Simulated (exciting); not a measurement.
Consider HfS2, space group P-3m1.

```xyz
3
Lattice="3.6397 0.0000 0.0000 -1.8198 3.1520 0.0000 0.0000 0.0000 6.0556" Properties=species:S:1:pos:R:3 pbc="T T T"
Hf    0.0000    0.0000    0.0000
S     0.0000    2.1014    1.4294
S     1.8198    1.0507    4.6262
```

Absorber: atom 1, with 6 S at 2.54 Å (octahedral, site symmetry -3m). Method: exciting, all-electron LAPW+lo, LDA, exchange and screened direct term (singlet BSE), 5×5×2 shifted k points, 30 conduction bands, |G+q| up to 3 bohr⁻¹ (2 in the exchange term), full RPA screening with nempty = 56, Lorentzian half width 2.4 eV.

**Question.** What does the Hf L₃ spectrum look like, and is there a bound core exciton?

Bound core exciton? Yes on this mesh: the first bright state (over 5 % of the brightest) lies at -0.98 eV from the Kohn–Sham onset. Maxima (height): 0.4 eV (1.00).

Energy from the Kohn–Sham onset, core level to the lowest empty state found on the meshes used; Im ε in relative units:

```tsv
E (eV)	Im ε
-12.0	0.05
-11.5	0.06
-11.0	0.06
-10.5	0.07
-10.0	0.07
-9.5	0.08
-9.0	0.09
-8.5	0.10
-8.0	0.11
-7.5	0.12
-7.0	0.14
-6.5	0.16
-6.0	0.18
-5.5	0.21
-5.0	0.24
-4.5	0.28
-4.0	0.34
-3.5	0.41
-3.0	0.49
-2.5	0.59
-2.0	0.71
-1.5	0.82
-1.0	0.91
-0.5	0.97
0.0	1.00
0.5	1.00
1.0	0.99
1.5	0.97
2.0	0.93
2.5	0.87
3.0	0.79
3.5	0.71
4.0	0.63
4.5	0.56
5.0	0.51
5.5	0.47
6.0	0.43
6.5	0.41
7.0	0.39
7.5	0.39
8.0	0.38
8.5	0.38
9.0	0.38
9.5	0.38
10.0	0.37
10.5	0.36
11.0	0.35
11.5	0.33
12.0	0.32
12.5	0.30
13.0	0.29
13.5	0.28
14.0	0.27
14.5	0.26
15.0	0.26
15.5	0.26
16.0	0.25
16.5	0.25
17.0	0.24
17.5	0.24
18.0	0.23
18.5	0.22
19.0	0.22
19.5	0.21
20.0	0.21
20.5	0.20
21.0	0.20
```

With 50 k points the binding energies are rough, and fine structure above the first lines is partly noise of the mesh. The kernel cutoff is low for a compact core orbital, so the effect of exchange is a lower bound. The zero comes from the unshifted 5×5×2 ground-state mesh; it is exact only where the band minimum lies on that mesh. The conduction states carry no spin here, so the exchange coupling to the spinor core hole is only partly held. This core level is treated alone, with no coupling to its spin–orbit partner. The Kohn–Sham onset, 9444 eV, is no photon energy (tabulated edge of the element: 9561 eV): the scale needs a rigid shift. No quasiparticle correction widens the gap or stretches the bands. Vibrations and energy-dependent lifetimes are left out. The structure is a Materials Project entry, computed there, and may be a hypothetical form.

Measured cost of this study's runs, whether or not they are used above (exciting, LDA, LAPW, HfS2, 3 atoms, k-mesh 5×5×2), all on 2 MPI ranks of Intel Xeon Platinum 8488C (Sapphire Rapids), shared host:

| run | empty bands | runs | wall time |
| --- | --- | --- | --- |
| SCF | – | 2 | 27 to 38 s each |
| core-level BSE | 30 | 1 | 36 min |

Each time is that of one step. Some steps read the files of earlier runs, which need not all be listed here.

[Banner, clock and machine lines of the logs are left out without a mark of their own.]

[Logs are printed without paths, hosts, clocks, repeated set-up lines and the standing remarks that a program may print on its own settings, such as how far it seeks lower states.]

[Hosts, paths, dates, database ids (printed as entryN), source tags and the programs' standing remarks are cut or masked in the printed files.]
